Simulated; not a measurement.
**Angle-resolved view of monolayer V2O5**

Wanted: the bands by layer, the work function or ionisation potential, and valence spectra of monolayer V2O5.

Program: an electronic-structure code. Level of theory: DFT, PBEsol+U, plane-wave PAW, default files, scalar-relativistic. Results are calculated unless marked as measured.

Report form: the programs' logs are mostly left out.

### 1. Set-up

The cell holds 14 atoms: 4 V and 10 O. Cell: a = 6.290 Å, b = 6.597 Å, c = 7.364 Å, α = 77.4°, β = 80.0°, γ = 75.9°.

As a file:

```cif
data_structure
_symmetry_space_group_name_H-M 'P-1'
_symmetry_Int_Tables_number 2
_cell_length_a 6.2899
_cell_length_b 6.5972
_cell_length_c 7.3638
_cell_angle_alpha 77.366
_cell_angle_beta 80.016
_cell_angle_gamma 75.914
_cell_volume 286.86
loop_
_atom_site_label
_atom_site_type_symbol
_atom_site_symmetry_multiplicity
_atom_site_Wyckoff_symbol
_atom_site_fract_x
_atom_site_fract_y
_atom_site_fract_z
_atom_site_occupancy
V1 V 2 i 0.31980 0.16367 0.60704 1
V2 V 2 i 0.83624 0.28435 0.43741 1
O1 O 2 i 0.71413 0.54684 0.47448 1
O2 O 2 i 0.35942 0.11816 0.82233 1
O3 O 2 i 0.97635 0.29766 0.23185 1
O4 O 2 i 0.61932 0.12623 0.46316 1
O5 O 2 i 0.02493 0.16872 0.60740 1
```

### 2. The crystal that the slab is cut from

The crystal itself, as given and without relaxation, is the reference for what the surface changes.

Input file input.yaml:

```yaml
crystal:
  lattice:
    - [6.2899, 0.0, 0.0]
    - [1.605672, 6.39885, 0.0]
    - [1.276642, 1.340225, 7.127395]
  atoms:
    - { symbol: V, position: [0.319797, 0.163669, 0.607038], spin: 2.0 }
    - { symbol: V, position: [0.680203, 0.836331, 0.392962], spin: 2.0 }
    - { symbol: V, position: [0.836242, 0.284346, 0.437413], spin: 2.0 }
    - { symbol: V, position: [0.163758, 0.715654, 0.562587], spin: 2.0 }
    - { symbol: O, position: [0.714135, 0.54684, 0.474476] }
    - { symbol: O, position: [0.285865, 0.45316, 0.525524] }
    - { symbol: O, position: [0.359425, 0.118165, 0.822328] }
    - { symbol: O, position: [0.640575, 0.881835, 0.177672] }
    - { symbol: O, position: [0.976349, 0.297656, 0.231849] }
    - { symbol: O, position: [0.023651, 0.702344, 0.768151] }
    - { symbol: O, position: [0.619321, 0.126229, 0.46316] }
    - { symbol: O, position: [0.380679, 0.873771, 0.53684] }
    - { symbol: O, position: [0.024931, 0.168723, 0.607399] }
    - { symbol: O, position: [0.975069, 0.831277, 0.392601] }
magnetization:
  spin_polarized: true
kpoints:
  mp_grid: { grid: [4, 4, 4] }
scf:
  occupations: { method: fermi_dirac, width: 0.02 }
  n_extra_bands: 4
hamiltonian:
  xc: pbesol
  pseudopotentials: { kind: paw }
  hubbard:
    projectors: ortho-atomic
    sites: [{ species: V, l: d, u_eff: 3.25 }]
output:
  forces: true
  stress: true
```

On the command line:

```bash
$ dft run input.yaml --threads 4 --pin off --max-ram 14336MiB --backend cpu --events-out ev --progress --plain --runs-dir out
```

Wall time 60 s (4 threads of Arm Neoverse V2, shared host); peak memory 1.6 GiB.

Numbers from this step:

```yaml
free_energy: -17141.3704 eV
fermi_energy: 0.6345 eV
gap_by_band_count: 2.399 eV
symmetry_operations: 2
pressure: -5.560 GPa
```

The starting moments died away, so the state found is non-magnetic.

### 3. Relaxation

System of this step: V2O5. The cell holds 14 atoms: 10 O and 4 V. Its edges and angles: a = 6.290 Å, b = 6.597 Å, c = 19.595 Å, α = 90.0°, β = 90.0°, γ = 75.9°. It derives from V2O5. How the cell was made: sheets cut from a layered crystal; 1 sheet. Regions: L1, 2 atoms (2 O); L2, 10 atoms (6 O and 4 V); L3, 2 atoms (2 O). Vacuum lies along c.

Levels and vacuum steps follow bond lengths, so the atoms are relaxed first. A dispersion term is on.

Input file input.yaml:

```yaml
crystal:
  lattice:
    - [6.2899, 0.0, 0.0]
    - [1.605672, 6.39885, 0.0]
    - [0.0, 0.0, 19.5947179511]
  atoms:
    - { symbol: O, position: [0.482362709, 0.290399783, 0.617243789] }
    - { symbol: O, position: [0.138489269, 0.86323153, 0.597537413] }
    - { symbol: O, position: [0.115736909, 0.295941379, 0.53906538] }
    - { symbol: V, position: [0.410548939, 0.290811768, 0.538934069], spin: 2.0 }
    - { symbol: V, position: [0.247864533, 0.833486605, 0.522765435], spin: 2.0 }
    - { symbol: O, position: [0.460936366, 0.986210952, 0.513400205] }
    - { symbol: O, position: [0.364430629, 0.563229841, 0.509284116] }
    - { symbol: O, position: [0.785068973, 0.64621795, 0.490715884] }
    - { symbol: O, position: [0.688563236, 0.223236839, 0.486599795] }
    - { symbol: V, position: [0.901635069, 0.375961187, 0.477234565], spin: 2.0 }
    - { symbol: V, position: [0.738950663, 0.918636023, 0.461065931], spin: 2.0 }
    - { symbol: O, position: [0.033762693, 0.913506412, 0.46093462] }
    - { symbol: O, position: [0.011010333, 0.346216261, 0.402462587] }
    - { symbol: O, position: [0.667136893, 0.919048008, 0.382756211] }
magnetization:
  spin_polarized: true
kpoints:
  mp_grid: { grid: [4, 4, 1] }
scf:
  occupations: { method: fermi_dirac, width: 0.02 }
  n_extra_bands: 12
hamiltonian:
  xc: pbesol
  pseudopotentials: { kind: paw }
  dispersion: d3bj
  hubbard:
    projectors: ortho-atomic
    sites: [{ species: V, l: d, u_eff: 3.25 }]
output:
  forces: true
  write_potential: true
  volumetric_format: []
relax:
  f_tol: 0.03
  max_steps: 45
  cell: { fix: [c, alpha, beta] }
```

It took 6.9 min on 4 threads; peak memory 2.3 GiB; 27 min of CPU time.

The steps of the relaxation:

| step | energy less that of the first step (eV) | largest force component (eV/Å) | pressure (GPa) | volume (Å³) |
| --- | --- | --- | --- | --- |
| 1 | 0.0000 | 1.7496 | -2.16 | 788.65 |
| 2 | -0.2884 | 0.7423 | -0.85 | 771.12 |
| 3 | -0.3482 | 0.0747 | 0.09 | 760.82 |
| 4 | -0.3484 | 0.1665 | -0.01 | 764.17 |
| 5 | -0.3492 | 0.0240 | -0.01 | 765.40 |
| 6 | -0.3488 | 0.0131 | 0.00 | 766.13 |
| 7* | -0.3303 | 0.0135 | -0.04 | 766.13 |
| 8 | -0.3321 | 0.0106 | 0.00 | 764.98 |
| 9* | -0.3310 | 0.0106 | 0.00 | 764.98 |
| 9* | -0.3310 | 0.0106 | 0.00 | 764.98 |

Relaxation steps marked * repeat the geometry before them on a plane-wave basis chosen anew for their cell, so energy and pressure can jump there.

Forces are held to the 2 operations that the run works with; a distortion that breaks them can't arise in this run.

```csv
cell as run,before,after,change
a (Å),6.290,6.279,-0.2 %
b (Å),6.597,6.416,-2.7 %
γ (°),75.91,75.71,-0.3 %
```

The atoms that moved most (Å, along periodic axes as changes of fractional coordinates times the final cell, across vacuum about the mean position):

| atom | dx | dy | dz | length |
| --- | --- | --- | --- | --- |
| O2 | 0.137 | -0.023 | 0.012 | 0.140 |
| O13 | -0.137 | 0.023 | -0.012 | 0.140 |
| O14 | 0.086 | -0.007 | 0.042 | 0.096 |
| O1 | -0.086 | 0.007 | -0.042 | 0.096 |
| O12 | -0.004 | 0.038 | 0.075 | 0.084 |
| O3 | 0.004 | -0.038 | -0.075 | 0.084 |
| O8 | 0.013 | 0.000 | 0.059 | 0.060 |
| O7 | -0.013 | 0.000 | -0.059 | 0.060 |

Numbers from this step:

- free energy: -17142.6101 eV
- Fermi energy: -4.431 eV
- pressure: -0.004040 GPa
- gap on the k-mesh: 2.563 eV
- ionisation potential, upper face: 8.773 eV
- upper vacuum level less the lowest empty level (Kohn–Sham affinity): 6.21 eV
- ionisation potential, lower face: 8.773 eV

The relaxation ends with a largest force component of 0.011 eV/Å. No moment survives the cycle: this start ends non-magnetic.

### 4. Layer-resolved bands, DOS and potential

The main run: bands along the zone's path, the projected DOS and the planar potential.

Input file input.yaml:

```yaml
crystal:
  lattice:
    - [6.2788537958, -0.0096791819, 0.0]
    - [1.5930053099, 6.2152207815, 0.0]
    - [0.0, 0.0, 19.5947179511]
  atoms:
    - { symbol: O, position: [0.468441728, 0.2914800833, 0.615091533] }
    - { symbol: O, position: [0.1612882143, 0.8596287183, 0.5981675827] }
    - { symbol: O, position: [0.1179886687, 0.2898819829, 0.5352543303] }
    - { symbol: V, position: [0.4063158866, 0.2898430162, 0.5378126461], spin: 2.0 }
    - { symbol: V, position: [0.2513240237, 0.8353726949, 0.522791517], spin: 2.0 }
    - { symbol: O, position: [0.4634197138, 0.9845416869, 0.5113069944] }
    - { symbol: O, position: [0.362347683, 0.5632257643, 0.5062787906] }
    - { symbol: O, position: [0.787151919, 0.6462220269, 0.4937212094] }
    - { symbol: O, position: [0.6860798882, 0.2249061043, 0.4886930056] }
    - { symbol: V, position: [0.8981755783, 0.3740750962, 0.477208483], spin: 2.0 }
    - { symbol: V, position: [0.7431837154, 0.919604775, 0.4621873539], spin: 2.0 }
    - { symbol: O, position: [0.0315109333, 0.9195658082, 0.4647456697] }
    - { symbol: O, position: [-0.0117886123, 0.3498190728, 0.4018324173] }
    - { symbol: O, position: [0.681057874, 0.9179677079, 0.384908467] }
magnetization:
  spin_polarized: true
kpoints:
  mp_grid: { grid: [4, 4, 1] }
scf:
  occupations: { method: fermi_dirac, width: 0.02 }
  n_extra_bands: 17
hamiltonian:
  xc: pbesol
  pseudopotentials: { kind: paw }
  hubbard:
    projectors: ortho-atomic
    sites: [{ species: V, l: d, u_eff: 3.25 }]
output:
  forces: true
  write_potential: true
  volumetric_format: []
  dos:
    projected: true
    de: 0.05
    e_range: [-30, 12]
    method: { smearing: { sigma: 0.12, scheme: gaussian } }
  eigenstates:
    kpoints:
      - [0.5, 0.0, 0.0]
      - [0.4375, 0.0, 0.0]
      - [0.375, 0.0, 0.0]
      - [0.3125, 0.0, 0.0]
      - [0.25, 0.0, 0.0]
      - [0.1875, 0.0, 0.0]
      # [... 30 more points ...]
      - [0.41666667, -0.41666667, 0.0]
      - [0.45833333, -0.45833333, 0.0]
    e_range: [-8.0, 6.0]
    unfold:
      supercell_matrix: [[1, 0, 0], [0, 1, 0], [0, 0, 1]]
      layers:
        axis: 3
        edges: [0.180772, 0.433976, 0.452238, 0.547762, 0.56733, 0.819227]
```

Wall time 2.1 min (4 threads); peak memory 3.5 GiB; 8.1 min of CPU time.

Numbers from this step:

| Item | Value |
| --- | --- |
| free energy | -17141.6597 eV |
| zero of energy | valence-band maximum |
| share of occupied states in no projected shell | 0.005 of the occupied states in the window |
| upper vacuum level less the lowest empty level (Kohn–Sham affinity) | 6.210 eV |

A(k,E), total, spin up over k along the path and E. Zero: valence-band maximum.

Ten even steps from '_' (0.1 eV⁻¹) to '@' (8.5 eV⁻¹), each cell a mean:
```
==++++++++++++++++++==----======++++++++++++++++++++========
----====----::::--------------========--::----==========----
****++++++************++++++++++++++++++******++++++++++++++
++****##%%%%@@@@@@@@%%%%%%%%%%####%%%%%%@@%%%%%%##****####%%
**++++++++++++==========++====++++++++++++++==++++****++++==
....::------------------::......::::--------------::........
::::..__________________..----::....____________....::------
____________________________________________________________
____________________________________________________________
____________________________________________________________
::::::::......::::::::::::::::::::::::....::::::::::::::::::
######%%%%@@@@%%%%##########%%%%%%%%%%%%@@%%%%##############
##%%%%%%%%##**####%%######******########**####%%%%%%####****
@@%%%%################%%%%@@@@@@@@%%################%%%%@@@@
######**####%%%%%%@@@@@@%%%%%%##**######%%%%%%@@@@@@@@@@@@@@
****##%%%%%%%%%%%%########****##%%%%%%%%%%%%%%####**********
++****************++++++++********************++++++++******
%%######****************************************####********
::----------------------------------------------------------
____________________________________________________________
____________________________________________________________
____________________________________________________________
```
Columns: k along the path (Å⁻¹) from 0 to 2.46 (not evenly spaced); rows upwards: E (eV) from -6.42 to 6.12.

A(k,E), total, spin dn over k along the path and E. Zero: valence-band maximum.

Ten even steps from '_' (0.1 eV⁻¹) to '@' (8.5 eV⁻¹), each cell a mean:
```
==++++++++++++++++++==----======++++++++++++++++++++========
----====----::::--------------========--::----==========----
****++++++************++++++++++++++++++******++++++++++++++
++****##%%%%@@@@@@@@%%%%%%%%%%####%%%%%%@@%%%%%%##****####%%
**++++++++++++==========++====++++++++++++++==++++****++++==
....::------------------::......::::--------------::........
::::..__________________..----::....____________....::------
____________________________________________________________
____________________________________________________________
____________________________________________________________
::::::::......::::::::::::::::::::::::....::::::::::::::::::
######%%%%@@@@%%%%##########%%%%%%%%%%%%@@%%%%##############
##%%%%%%%%##**####%%######******########**####%%%%%%####****
@@%%%%################%%%%@@@@@@@@%%################%%%%@@@@
######**####%%%%%%@@@@@@%%%%%%##**######%%%%%%@@@@@@@@@@@@@@
****##%%%%%%%%%%%%########****##%%%%%%%%%%%%%%####**********
++****************++++++++********************++++++++******
%%######****************************************####********
::----------------------------------------------------------
____________________________________________________________
____________________________________________________________
____________________________________________________________
```
Columns: k along the path (Å⁻¹) from 0 to 2.46 (not evenly spaced); rows upwards: E (eV) from -6.42 to 6.12.

A(k,E), top over k along the path and E. Zero: valence-band maximum.

Values in eV⁻¹, 12 rows by 16 columns, each cell a mean:
```
0.63 0.69 0.66 0.62 0.65 0.61 0.54 0.69 0.71 0.71 0.63 0.64 0.70 0.70 0.62 0.66
1.00 1.01 1.07 1.12 1.12 1.05 1.07 1.11 1.05 1.05 1.12 1.10 1.05 1.01 1.05 1.11
0.65 0.63 0.61 0.59 0.61 0.66 0.65 0.58 0.60 0.58 0.58 0.61 0.65 0.66 0.64 0.58
0.17 0.16 0.16 0.15 0.14 0.12 0.12 0.14 0.14 0.15 0.15 0.15 0.14 0.13 0.13 0.13
0.05 0.05 0.05 0.05 0.05 0.05 0.05 0.05 0.05 0.05 0.05 0.05 0.05 0.05 0.05 0.05
0.40 0.39 0.41 0.42 0.47 0.48 0.43 0.35 0.40 0.43 0.42 0.43 0.46 0.42 0.36 0.34
2.86 2.90 2.75 2.68 2.76 2.75 2.75 2.81 2.80 2.79 2.70 2.70 2.94 3.00 2.91 2.84
3.50 3.50 3.65 3.74 3.66 3.65 3.81 3.86 3.68 3.58 3.73 3.70 3.42 3.49 3.70 3.87
1.91 1.94 1.94 1.94 1.88 1.76 1.70 1.64 1.77 1.89 1.93 1.94 1.89 1.75 1.63 1.59
0.46 0.44 0.40 0.36 0.40 0.43 0.44 0.47 0.45 0.42 0.37 0.38 0.42 0.45 0.46 0.47
0.06 0.06 0.06 0.07 0.07 0.09 0.09 0.09 0.08 0.07 0.07 0.07 0.07 0.07 0.08 0.09
0.02 0.02 0.02 0.02 0.02 0.02 0.02 0.02 0.02 0.02 0.02 0.02 0.02 0.02 0.02 0.02
```
Columns: k along the path (Å⁻¹) from 0 to 2.46 (not evenly spaced); rows upwards: E (eV) from -6.42 to 6.12.

A(k,E), middle over k along the path and E. Zero: valence-band maximum.

Ten even steps from '_' (0.1 eV⁻¹) to '@' (11.7 eV⁻¹), each cell a mean:
```
++++****++++++++++++====--======++++++++++++++++++++========
--======----::::------------==========--::----============--
****++++++**************++**++++++++++********++++++++++++**
++++**##%%%%%%@@@@@@%%%%%%##########%%%%%%%%%%%%##******####
****++++++++++++======++++++++++++++++++++++++++********++++
..::::----==============--....::::----========----::........
--::....________________..----::::..____________..::--------
____________________________________________________________
____________________________________________________________
____________________________________________________________
::::......................::::::................::....::::::
++++++****####****++++++++++++++++++****####****++++++++++++
++++****++++==++++++++++==----==++++++++====++++++++======--
++==================++++++******++++================++++++**
++++==========++++****++++**++============++++**************
++++**##########**********++++**############**++++++++++++++
++********************++************************++++++******
@@@@@@%%%%################################%%%%%%%%%%%%%%####
----========================================================
__________________________....________________________......
____________________________________________________________
____________________________________________________________
```
Columns: k along the path (Å⁻¹) from 0 to 2.46 (not evenly spaced); rows upwards: E (eV) from -6.42 to 6.12.

[end of part 1 of 3]

[Logs are printed without paths, hosts, clocks, repeated set-up lines and the standing remarks that a program may print on its own settings, such as how far it seeks lower states.]

[Hosts, paths, dates, database ids (printed as entryN), source tags and the programs' standing remarks are cut or masked in the printed files.]

[Maps of the electrostatic potential energy from the program leave out the sawtooth potential of an applied field or a dipole correction, so their vacuum need not be flat; work functions include it.]
